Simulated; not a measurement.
An input for the program (ZnGeP2 (I-42d)):

```yaml
crystal:
  lattice:
    - [-2.73, 2.73, 5.38]
    - [2.73, -2.73, 5.38]
    - [2.73, 2.73, -5.38]
  atoms:
    - { symbol: Zn, position: [0.0, 0.0, 0.0] }
    - { symbol: Zn, position: [0.75, 0.25, 0.5] }
    - { symbol: Ge, position: [0.5, 0.5, 0.0] }
    - { symbol: Ge, position: [0.25, 0.75, 0.5] }
    - { symbol: P, position: [0.375, 0.3778799897, 0.5028799897] }
    - { symbol: P, position: [0.6221200103, 0.125, 0.9971200103] }
    - { symbol: P, position: [0.875, 0.8721200103, 0.4971200103] }
    - { symbol: P, position: [0.1278799897, 0.625, 0.0028799897] }
kpoints:
  mp_grid: { grid: [4, 4, 4] }
  band_path:
    path:
      - [0.0, 0.0, 0.0]
      - [0.0, 0.0, 0.5]
      - [0.25, 0.25, 0.25]
      - [0.0, 0.5, 0.0]
      - [0.5, 0.5, -0.5]
      - [0.31437256, 0.68562744, -0.31437256]
      - [-0.31437256, 0.31437256, 0.31437256]
      - [-0.12874511, 0.12874511, 0.5]
    npoints: 1
hamiltonian:
  xc: hse06
scf:
  occupations: { method: fixed }
  n_extra_bands: 6
output:
  eigenvalues: true
  write_density: true
  write_potential: true
  elf: true
  volumetric_format: npy
```

The database entry behind the starting cell differs from later determinations by our own check (c about 0.5 % long), so it need not match the best structure at ambient conditions.

```sh
dft run input.yaml --threads 3 --pin off --max-ram 92160MiB --backend cuda --events-out ev --progress --plain --runs-dir out --devices 1 --max-vram 13GiB
```

Question: Estimate wall time and host memory on 1 × NVIDIA H100 80GB HBM3 (shared by 6 runs) with 3 threads of AMD EPYC 7R13 (Zen 3), shared host.

It took 36 s; on shared hardware allow 18 s to 72 s. Peak host memory was 1.4 GiB. The sizes that set the cost: 3081 plane waves a state, 13 irreducible k points and 13 SCF cycles.

Exact exchange couples every pair of k points and filled bands, so it costs far more than a semilocal run.

[Paths, hosts, dates, memory and timing lines, banners, echoed tables and standing remarks are left out of the program output.]

[Logs are printed without paths, hosts, clocks, repeated set-up lines and the standing remarks that a program may print on its own settings, such as how far it seeks lower states.]

[Runs of the session that timed out or met a known fault of the program may be left out.]

[Cells called generated may have been cut or substituted from an entry of the Crystallography Open Database or the Materials Project.]

[Hosts, paths, dates, database ids (printed as entryN), source tags and the programs' standing remarks are cut or masked in the printed files.]
